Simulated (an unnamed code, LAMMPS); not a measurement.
**Glassy CaAl2Si2O8 (91 atoms): a short ab initio trajectory**

Aim: follow glassy CaAl2Si2O8 (91 atoms) for a short time with forces from DFT, then look at structure and electrons in the last frame.

Main program and level: unnamed code; Kohn-Sham DFT, PBE, PAW (set soft_2), plane waves.

**Experiments to compare with.** A Ca0.25Al0.5Si0.5O2 glass plate was measured by high-energy x-ray diffraction at 20 K and the Si-O distance was fitted in the PDF (“Polyhedral units and network connectivity in calcium aluminosilicate glasses from high-energy x-ray diffraction”, 2000, arxiv:cond-mat/0007490): nearest Si–O distance 1.6 Å; number of O about Si 3.85; nearest Al–O distance 1.75 Å; number of O about Al 4; nearest Ca–O distance 2.36 Å (by high-energy XRD, Gaussian fit to PDF); number of O about Ca 5.2 (by high-energy XRD, Gaussian fit to PDF).

Report form: the programs' logs are mostly left out.

### Step 1. The starting structure

The cell holds 91 atoms: 14 Al, 7 Ca, 56 O and 14 Si. Cell: a = 10.609 Å, b = 10.609 Å, c = 10.609 Å, α = 90.0°, β = 90.0°, γ = 90.0°. 91 atoms (14 Al, 7 Ca, 56 O, 14 Si) placed at random at 2.71 g/cm³, melted at 4500 K for 20 ps at fixed volume with the Morse and Coulomb pair potential with partial charges (Pedone, Malavasi, Menziani, Cormack and Segre, J. Phys. Chem. B 110, 11780 (2006)). Quenched from 4500 K to 300 K at 10 K/ps and fixed volume, held 5 ps.

Limits known from the start: The quench rate of 10 K/ps far exceeds what a furnace or splat quench reaches, so expect more defects and frozen-in strain than in a real sample. The starting topology of bonds comes from the classical model. Sampling is at Γ alone, for a cell whose shortest periodic width is 11 Å.

### Step 2. The classical run that made the cell

A classical potential supplies the starting structure, since it reaches far longer times than DFT.

This step: classical MD, Morse and Coulomb pair potential with partial charges (Pedone, Malavasi, Menziani, Cormack and Segre, J. Phys. Chem. B 110, 11780 (2006)) (LAMMPS 22 Jul 2025 - Update 4).

Contents of in.lmp:

```
# melt-quench of Al14Ca7O56Si14
units metal
atom_style charge
boundary p p p
region box block 0 10.6093 0 10.6093 0 10.6093
create_box 4 box
mass 1 26.9815   # Al
mass 2 40.0780   # Ca
mass 3 15.9990   # O
mass 4 28.0850   # Si
create_atoms 1 random 14 885975 NULL overlap 1.5 maxtry 2000
create_atoms 2 random 7 885982 NULL overlap 1.5 maxtry 2000
create_atoms 3 random 56 885989 NULL overlap 1.5 maxtry 2000
create_atoms 4 random 14 885996 NULL overlap 1.5 maxtry 2000
pair_style hybrid/overlay pedone 5.5 coul/long 8.0
pair_coeff * * coul/long
pair_coeff 1 3 pedone 0.361581 1.900442 2.164818 0.9   # Al-O
pair_coeff 2 3 pedone 0.030211 2.241334 2.923245 5   # Ca-O
pair_coeff 3 3 pedone 0.042395 1.379316 3.618701 22   # O-O
pair_coeff 3 4 pedone 0.340554 2.006700 2.100000 1   # Si-O
set type 1 charge 1.8
set type 2 charge 1.2
set type 3 charge -1.2
set type 4 charge 2.4
kspace_style pppm 1.0e-4
neigh_modify delay 0 every 1 check yes
thermo_style custom step time temp pe press density
thermo_modify norm yes
timestep 0.002
thermo 100
min_style cg
minimize 1e-4 1e-4 200 2000
reset_timestep 0
velocity all create 4500 885976 mom yes dist gaussian
# [... 11 lines left out ...]
fix md all nvt temp 4500 300 0.2
run 210000 post no
unfix md
thermo 1250
fix md all nvt temp 300 300 0.2
run 2500 post no
unfix md
write_dump all custom glass.dump id type xs ys zs modify sort id
```

On the command line:

```
> lmp -in in.lmp -log none -nocite
```

### Step 3. Single point at the start

A single point comes first, to see the forces before anything moves.

Contents of input.yaml:

```yaml
crystal:
  lattice:
    - [10.6093, 0.0, 0.0]
    - [0.0, 10.6093, 0.0]
    - [0.0, 0.0, 10.6093]
  atoms:
    - { symbol: Al, position: [0.8551, 0.97511, 0.86452] }
    - { symbol: Al, position: [0.92946, 0.76534, 0.35913] }
    - { symbol: Al, position: [0.06229, 0.21441, 0.78602] }
    - { symbol: Al, position: [0.86052, 0.28995, 0.1355] }
    - { symbol: Al, position: [0.12728, 0.32407, 0.06604] }
    - { symbol: Al, position: [0.29843, 0.02504, 0.85049] }
    - { symbol: Al, position: [0.81215, 0.48107, 0.38252] }
    - { symbol: Al, position: [0.49354, 0.72802, 0.19837] }
    - { symbol: Al, position: [0.84468, 0.27991, 0.85457] }
    - { symbol: Al, position: [0.20973, 0.57549, 0.655] }
    - { symbol: Al, position: [0.89423, 0.71102, 0.83523] }
    - { symbol: Al, position: [0.92739, 0.46964, 0.64989] }
    - { symbol: Al, position: [0.56442, 0.92302, 0.88849] }
    - { symbol: Al, position: [0.19971, 0.15588, 0.49315] }
    - { symbol: Ca, position: [0.62465, 0.10257, 0.65682] }
    - { symbol: Ca, position: [0.86973, 0.57042, 0.08413] }
    - { symbol: Ca, position: [0.40579, 0.85879, 0.60575] }
    - { symbol: Ca, position: [0.70614, 0.78749, 0.64253] }
    - { symbol: Ca, position: [0.30018, 0.49412, 0.22372] }
    - { symbol: Ca, position: [0.08258, 0.92635, 0.64838] }
    - { symbol: Ca, position: [0.35246, 0.9963, 0.25555] }
    - { symbol: O, position: [0.29763, 0.31246, 0.11072] }
    - { symbol: O, position: [0.16829, 0.08581, 0.77124] }
    - { symbol: O, position: [0.07326, 0.51827, 0.56548] }
    - { symbol: O, position: [0.59436, 0.82046, 0.28399] }
    - { symbol: O, position: [0.2596, 0.01134, 0.5401] }
    - { symbol: O, position: [0.85978, 0.60758, 0.68851] }
    - { symbol: O, position: [0.18162, 0.62995, 0.38434] }
    - { symbol: O, position: [0.8243, 0.14362, 0.59324] }
    - { symbol: O, position: [0.93108, 0.75536, 0.1975] }
    - { symbol: O, position: [0.93639, 0.59318, 0.38345] }
    - { symbol: O, position: [0.54731, 0.76165, 0.85351] }
    - { symbol: O, position: [0.56311, 0.64608, 0.06151] }
    - { symbol: O, position: [0.26357, 0.86559, 0.89221] }
    - { symbol: O, position: [0.31677, 0.26651, 0.51825] }
    - { symbol: O, position: [0.132, 0.85867, 0.09359] }
    - { symbol: O, position: [0.97694, 0.99394, 0.21076] }
    - { symbol: O, position: [0.12803, 0.29674, 0.91067] }
    - { symbol: O, position: [0.94372, 0.34015, 0.73951] }
    - { symbol: O, position: [0.25646, 0.64562, 0.01867] }
    - { symbol: O, position: [0.79614, 0.8408, 0.41371] }
    - { symbol: O, position: [0.10742, 0.40003, 0.34425] }
    - { symbol: O, position: [0.10181, 0.48424, 0.06748] }
    - { symbol: O, position: [0.70415, 0.9609, 0.80023] }
    - { symbol: O, position: [0.52973, 0.68079, 0.55092] }
    - { symbol: O, position: [0.45704, 0.00632, 0.79061] }
    - { symbol: O, position: [0.38486, 0.82647, 0.10995] }
    - { symbol: O, position: [0.47184, 0.28179, 0.94855] }
    - { symbol: O, position: [0.6101, 0.97901, 0.03579] }
    - { symbol: O, position: [0.91552, 0.85062, 0.76469] }
    - { symbol: O, position: [0.926, 0.17891, 0.37291] }
    - { symbol: O, position: [0.32488, 0.48422, 0.6243] }
    - { symbol: O, position: [0.6686, 0.03162, 0.28374] }
    - { symbol: O, position: [0.59707, 0.94269, 0.50811] }
    - { symbol: O, position: [0.57142, 0.49646, 0.86236] }
    - { symbol: O, position: [0.86135, 0.37428, 0.50588] }
    - { symbol: O, position: [0.48303, 0.31226, 0.70569] }
    - { symbol: O, position: [0.21202, 0.73044, 0.59377] }
    - { symbol: O, position: [0.75274, 0.17075, 0.10772] }
    - { symbol: O, position: [0.31777, 0.09266, 0.99651] }
    - { symbol: O, position: [0.89728, 0.90475, 0.00203] }
    - { symbol: O, position: [0.68813, 0.2744, 0.81654] }
    - { symbol: O, position: [0.06133, 0.83709, 0.42591] }
    - { symbol: O, position: [0.14909, 0.56381, 0.80424] }
    - { symbol: O, position: [0.31625, 0.82627, 0.37957] }
    - { symbol: O, position: [0.50408, 0.43211, 0.48297] }
    - { symbol: O, position: [0.49554, 0.14923, 0.15178] }
    - { symbol: O, position: [0.4619, 0.60624, 0.31964] }
    - { symbol: O, position: [0.82938, 0.40986, 0.24038] }
    - { symbol: O, position: [0.75872, 0.65475, 0.90738] }
    - { symbol: O, position: [0.05576, 0.19627, 0.56386] }
    - { symbol: O, position: [0.01105, 0.66853, 0.94747] }
    - { symbol: O, position: [0.91407, 0.13137, 0.8583] }
    - { symbol: O, position: [0.15415, 0.12265, 0.33103] }
    - { symbol: O, position: [0.68849, 0.56641, 0.40766] }
    - { symbol: O, position: [0.8685, 0.37087, 0.98871] }
    - { symbol: O, position: [0.0246, 0.22501, 0.1427] }
    - { symbol: Si, position: [0.02234, 0.13034, 0.26642] }
    [... 7 atom lines left out ...]
    - { symbol: Si, position: [0.26272, 0.80156, 0.0254] }
    - { symbol: Si, position: [0.91492, 0.21659, 0.51854] }
    - { symbol: Si, position: [0.20261, 0.772, 0.44604] }
    - { symbol: Si, position: [0.40918, 0.36403, 0.57853] }
    - { symbol: Si, position: [0.55419, 0.34606, 0.83907] }
    - { symbol: Si, position: [0.54539, 0.5776, 0.44217] }
kpoints:
  mp_grid: { grid: [1, 1, 1] }
hamiltonian:
  xc: pbe
scf:
  occupations: { method: fermi_dirac, width: 0.05 }
output:
  forces: true
  stress: true
```

On the command line:

```
> dft run input.yaml --threads 4 --pin off --max-ram 8192MiB --backend cpu --events-out ev --progress --plain --runs-dir out
```

The job ended after 12 s (4 threads of Arm Neoverse V1, shared host; peak memory 1.4 GiB; 44 s of CPU time).

Read from the output:

```yaml
free_energy: -61034.8788 eV
free_energy_per_atom: -670.7130 eV/atom
scf_cycles: 9
pressure: 6.503 GPa
r_m_s_force_component: 1.212 eV/Å
longest_force: 6.778 eV/Å
fermi_energy: 6.475 eV
```

The r.m.s. force component of 1.2 eV/Å and the pressure of 6.5 GPa set the starting point.

Neighbours are counted within 2.19 Å (O-Al), 2.12 Å (O-Si), 2.93 Å (O-Ca).

Length of the force by element and coordination:

| element | coordination | atoms | mean length of the force (eV/Å) | spread | least | most |
| --- | --- | --- | --- | --- | --- | --- |
| Al | all | 14 | 1.58 | 0.876 | 0.0881 | 3.04 |
| Ca | all | 7 | 0.798 | 0.289 | 0.285 | 1.18 |
| Ca | 4 | 1 | 0.906 | 0 | 0.906 | 0.906 |
| Ca | 5 | 1 | 0.507 | 0 | 0.507 | 0.507 |
| Ca | 6 | 4 | 0.785 | 0.329 | 0.285 | 1.18 |
| Ca | 7 | 1 | 1.04 | 0 | 1.04 | 1.04 |
| O | all | 56 | 1.84 | 1.07 | 0.664 | 6.78 |
| O | 2 | 22 | 2.12 | 1.34 | 0.785 | 6.78 |
| O | 3 | 28 | 1.63 | 0.821 | 0.664 | 3.98 |
| O | 4 | 6 | 1.78 | 0.728 | 0.917 | 2.73 |
| Si | all | 14 | 2.35 | 1.18 | 0.928 | 5.38 |

### Step 4. Dynamics at 300 K

A Langevin thermostat couples each atom to a heat bath, at the price of damped dynamics. The time step is 1.0 fs.

Edit input.yaml of step 3 so:

```diff
@@ -16 +16,8 @@
   stress: true
+md:
+  timestep: 1.0
+  n_steps: 354
+  ensemble: nvt_langevin
+  temperature: 300
+  initial_velocities: maxwell_boltzmann
+  seed: 7147
```

Elapsed: 48 min, on 4 threads; peak memory 1.5 GiB.

The program notes that the SCF threshold is loose for the stress and it switched symmetry off.

Rows from the run:

| time (fs) | T (K) | potential (meV/atom) |
| --- | --- | --- |
| 0.0 | 297 | 0.0 |
| 24.0 | 433 | -21.7 |
| 47.0 | 347 | -15.4 |
| 71.0 | 388 | -20.2 |
| 94.0 | 383 | -19.3 |
| 118.0 | 326 | -16.3 |
| 142.0 | 374 | -29.4 |
| 165.0 | 347 | -27.2 |
| 189.0 | 328 | -22.5 |
| 212.0 | 348 | -25.3 |
| 236.0 | 299 | -20.5 |
| 260.0 | 370 | -26.5 |
| 283.0 | 313 | -27.2 |
| 307.0 | 351 | -27.3 |
| 330.0 | 327 | -22.6 |
| 354.0 | 359 | -27.1 |

Mean square displacement from the first frame to the last: Al 0.036 Å², Ca 0.093 Å², O 0.058 Å², Si 0.017 Å².

The mean square displacement by time lag:

| time lag (fs) | Al (Å²) | Ca (Å²) | O (Å²) | Si (Å²) |
| --- | --- | --- | --- | --- |
| 1.0 | 3.3e-5 | 2.0e-5 | 5.5e-5 | 3.4e-5 |
| 8.0 | 0.00195 | 0.00125 | 0.00323 | 0.00194 |
| 15.0 | 0.00593 | 0.00415 | 0.00955 | 0.00550 |
| 23.0 | 0.0110 | 0.00898 | 0.0173 | 0.00921 |
| 30.0 | 0.0146 | 0.0140 | 0.0233 | 0.0114 |
| 37.0 | 0.0172 | 0.0193 | 0.0286 | 0.0132 |
| 45.0 | 0.0193 | 0.0252 | 0.0340 | 0.0150 |
| 52.0 | 0.0207 | 0.0299 | 0.0374 | 0.0161 |
| 59.0 | 0.0218 | 0.0340 | 0.0394 | 0.0169 |
| 67.0 | 0.0229 | 0.0379 | 0.0408 | 0.0178 |
| 74.0 | 0.0237 | 0.0407 | 0.0421 | 0.0187 |
| 81.0 | 0.0245 | 0.0428 | 0.0434 | 0.0196 |
| 89.0 | 0.0250 | 0.0448 | 0.0447 | 0.0205 |
| 96.0 | 0.0251 | 0.0461 | 0.0458 | 0.0213 |
| 103.0 | 0.0251 | 0.0473 | 0.0468 | 0.0221 |
| 111.0 | 0.0252 | 0.0483 | 0.0477 | 0.0227 |
| 118.0 | 0.0254 | 0.0489 | 0.0482 | 0.0226 |
| 125.0 | 0.0256 | 0.0494 | 0.0481 | 0.0220 |
| 133.0 | 0.0255 | 0.0499 | 0.0475 | 0.0210 |
| 140.0 | 0.0250 | 0.0503 | 0.0468 | 0.0201 |
| 147.0 | 0.0244 | 0.0508 | 0.0463 | 0.0194 |
| 155.0 | 0.0241 | 0.0515 | 0.0460 | 0.0190 |
| 162.0 | 0.0240 | 0.0522 | 0.0463 | 0.0189 |
| 169.0 | 0.0240 | 0.0530 | 0.0467 | 0.0189 |
| 177.0 | 0.0239 | 0.0537 | 0.0473 | 0.0190 |

Over the second half of 354 fs the temperature averages 339 K with swings of 23 K r.m.s. From first frame to last Ca has the largest mean square displacement, 0.093 Å² at the end; the farthest move is 0.57 Å. The count of bonds goes from 154 in the first frame to 155 in the last, by one set of cutoffs: 1 pairs passed out of them and 2 came within. The run spans 0.35 ps, too short for its means to be equilibrium values.

### Step 5. Distances and neighbours late in the run

The g(r) is a mean over the second half; what follows it is taken at the last frame.

Bonds before and after, by the cutoffs listed below:

| pair | bonds before | bonds after | mean before (Å) | mean after (Å) | spread before (Å) | spread after (Å) |
| --- | --- | --- | --- | --- | --- | --- |
| O-Al | 57 | 57 | 1.778 | 1.794 | 0.109 | 0.096 |
| O-Si | 56 | 56 | 1.614 | 1.640 | 0.048 | 0.046 |
| O-Ca | 41 | 42 | 2.490 | 2.455 | 0.162 | 0.186 |

Density 2.71 g/cm³, 13.12 Å³ an atom.

Mean of 14 frames. Pair distribution functions g(r), in bins of 0.2 Å:

| r (Å) | total | O-O | O-Al | O-Si | O-Ca | Al-Al | Al-Si |
| --- | --- | --- | --- | --- | --- | --- | --- |
| 1.50 | 0.44 | 0.00 | 0.00 | 2.32 | 0.00 | 0.00 | 0.00 |
| 1.70 | 3.26 | 0.00 | 7.04 | 10.21 | 0.00 | 0.00 | 0.00 |
| 1.90 | 0.69 | 0.00 | 3.63 | 0.01 | 0.00 | 0.00 | 0.00 |
| 2.10 | 0.08 | 0.00 | 0.12 | 0.00 | 0.62 | 0.00 | 0.00 |
| 2.30 | 0.39 | 0.02 | 0.03 | 0.00 | 3.95 | 0.00 | 0.00 |
| 2.50 | 0.70 | 1.18 | 0.01 | 0.00 | 2.58 | 0.00 | 0.00 |
| 2.70 | 1.40 | 3.33 | 0.05 | 0.13 | 0.93 | 0.61 | 0.07 |
| 2.90 | 1.10 | 1.98 | 0.30 | 0.20 | 0.47 | 1.14 | 2.06 |
| 3.10 | 1.13 | 1.35 | 0.52 | 0.35 | 0.52 | 3.34 | 3.64 |
| 3.30 | 0.96 | 0.76 | 0.95 | 0.55 | 0.50 | 2.85 | 2.71 |
| 3.50 | 0.76 | 0.66 | 0.88 | 0.73 | 0.46 | 0.83 | 0.01 |
| 3.70 | 0.87 | 0.58 | 1.09 | 1.31 | 0.73 | 0.25 | 0.24 |
| 3.90 | 1.08 | 0.57 | 1.62 | 1.71 | 1.31 | 0.27 | 0.49 |
| 4.10 | 1.15 | 0.68 | 1.59 | 1.84 | 1.23 | 0.95 | 0.84 |
| 4.30 | 1.14 | 0.76 | 1.55 | 1.69 | 1.52 | 0.65 | 0.64 |
| 4.50 | 1.03 | 0.84 | 1.36 | 1.09 | 1.18 | 0.89 | 1.31 |
| 4.70 | 1.04 | 1.23 | 0.90 | 0.83 | 1.15 | 0.89 | 1.29 |
| 4.90 | 0.99 | 1.32 | 0.63 | 0.65 | 1.12 | 0.90 | 1.02 |
| 5.10 | 1.03 | 1.33 | 0.72 | 0.57 | 1.11 | 0.77 | 1.53 |

Bonds by pair of elements; cutoffs follow the first minimum of g(r), held within bounds set by covalent radii, and pairs that aren't listed don't count as bonded:

| pair A-B | cutoff (Å) | bonds | mean length (Å) | spread (Å) | shortest (Å) | B about A | A about B |
| --- | --- | --- | --- | --- | --- | --- | --- |
| O-Al | 2.49 | 57 | 1.79 | 0.096 | 1.65 | 1.02 | 4.07 |
| O-Si | 2.12 | 56 | 1.64 | 0.046 | 1.55 | 1 | 4 |
| O-Ca | 2.98 | 42 | 2.46 | 0.186 | 2.21 | 0.75 | 6 |

How many atoms have how many bonded neighbours:

| element | mean | 2 | 3 | 4 | 5 | 6 | 7 |
| --- | --- | --- | --- | --- | --- | --- | --- |
| Al | 4.07 | 0 | 0 | 13 | 1 | 0 | 0 |
| Ca | 6 | 0 | 0 | 0 | 1 | 5 | 1 |
| O | 2.77 | 18 | 33 | 5 | 0 | 0 | 0 |
| Si | 4 | 0 | 0 | 14 | 0 | 0 | 0 |

Bond angles, per cent of each kind in bins of 5°:

| angle (°) | O-Ca-O | O-Al-O | O-Si-O | Al-O-Ca | Ca-O-Si |
| --- | --- | --- | --- | --- | --- |
| 55–60 | 3.8 | 0.0 | 0.0 | 0.0 | 0.0 |
| 60–65 | 4.7 | 0.0 | 0.0 | 0.0 | 0.0 |
| 65–70 | 8.5 | 0.0 | 0.0 | 0.0 | 0.0 |
| 70–75 | 4.7 | 0.0 | 0.0 | 0.0 | 0.0 |
| 75–80 | 4.7 | 0.0 | 0.0 | 2.7 | 0.0 |
| 80–85 | 10.4 | 2.3 | 0.0 | 0.0 | 5.6 |
| 85–90 | 10.4 | 2.3 | 0.0 | 8.1 | 11.1 |
| 90–95 | 1.9 | 6.8 | 1.2 | 5.4 | 16.7 |
| 95–100 | 5.7 | 11.4 | 4.8 | 8.1 | 5.6 |
| 100–105 | 5.7 | 21.6 | 19.0 | 5.4 | 8.3 |
| 105–110 | 8.5 | 14.8 | 35.7 | 13.5 | 13.9 |
| 110–115 | 3.8 | 9.1 | 14.3 | 10.8 | 2.8 |
| 115–120 | 1.9 | 15.9 | 21.4 | 8.1 | 2.8 |
| 120–125 | 1.9 | 8.0 | 1.2 | 10.8 | 5.6 |
| 125–130 | 2.8 | 4.5 | 2.4 | 8.1 | 8.3 |
| 130–135 | 4.7 | 2.3 | 0.0 | 8.1 | 5.6 |
| 135–140 | 0.9 | 0.0 | 0.0 | 0.0 | 8.3 |
| 140–145 | 0.9 | 0.0 | 0.0 | 2.7 | 2.8 |
| 145–150 | 2.8 | 0.0 | 0.0 | 5.4 | 2.8 |
| 150–155 | 4.7 | 0.0 | 0.0 | 2.7 | 0.0 |
| 155–160 | 1.9 | 0.0 | 0.0 | 0.0 | 0.0 |
| 160–165 | 2.8 | 0.0 | 0.0 | 0.0 | 0.0 |
| 165–170 | 1.9 | 1.1 | 0.0 | 0.0 | 0.0 |

Bond angles (no mean is given where the spread exceeds 20°):

| angle | count | mean (°) | spread (°) |
| --- | --- | --- | --- |
| O-Ca-O | 106 | - | - |
| O-Al-O | 88 | 109 | 12.8 |
| O-Si-O | 84 | 109 | 6.7 |
| Al-O-Ca | 37 | 114 | 18 |
| Ca-O-Si | 36 | 109 | 18.9 |

Oxygen atoms by the number of network formers (Si, P, Ge, B, Al, As, Ga) bound to them:

| network formers bound to O | O atoms | per cent |
| --- | --- | --- |
| 0 | 0 | 0 |
| 1 | 6 | 10.7 |
| 2 | 43 | 76.8 |
| 3 | 7 | 12.5 |

Network units: each former by its oxygen neighbours and how many of them bridge to another former:

| former | O neighbours | bridging O | atoms |
| --- | --- | --- | --- |
| Si | 4 | 3 | 5 |
| Si | 4 | 4 | 9 |
| Al | 4 | 3 | 1 |
| Al | 4 | 4 | 12 |
| Al | 5 | 5 | 1 |

Bond length by coordination (bonds to H left out):

| element | coordination | atoms | mean bond length (Å) |
| --- | --- | --- | --- |
| Al | 4 | 13 | 1.78 |
| Al | 5 | 1 | 1.91 |
| Ca | 5 | 1 | 2.37 |
| Ca | 6 | 5 | 2.43 |
| Ca | 7 | 1 | 2.60 |
| O | 2 | 18 | 1.70 |
| O | 3 | 33 | 1.94 |
| O | 4 | 5 | 2.18 |

Rings of the network by King's shortest-path rule, up to 12 atoms, one path for each pair of neighbours; H, halogens, alkali and alkaline-earth atoms are left out, and the last column divides by all other atoms, bonded or not:

| ring size (atoms) | rings | per network atom |
| --- | --- | --- |
| 4 | 1 | 0.012 |
| 6 | 5 | 0.06 |
| 8 | 9 | 0.107 |
| 10 | 16 | 0.19 |
| 12 | 20 | 0.238 |

For some of the pairs, g(r) has its first main peak near 2.7 Å (O-O), 1.8 Å (O-Al), 1.6 Å (O-Si), 2.3 Å (O-Ca), 3.1 Å (Al-Al) and 3.2 Å (Al-Si). By these cutoffs 93 % of Al atoms have 4, 71 % of Ca atoms have 6, 59 % of O atoms have 3 and all Si atoms have 4 bonded neighbours. 77 % of the oxygens bridge two formers (Si and Al) and 11 % are non-bridging; 12 % join three. The commonest Al unit has 4 oxygens, 4 of them shared with other formers (12 of 14 atoms). Rings of 12 atoms are the most common (39 % of those counted); sizes run from 4 to 12, where the search stops.

[end of part 1 of 2]

[Logs are printed without paths, hosts, clocks, repeated set-up lines and the standing remarks that a program may print on its own settings, such as how far it seeks lower states.]

[Hosts, paths, dates, database ids (printed as entryN), source tags and the programs' standing remarks are cut or masked in the printed files.]
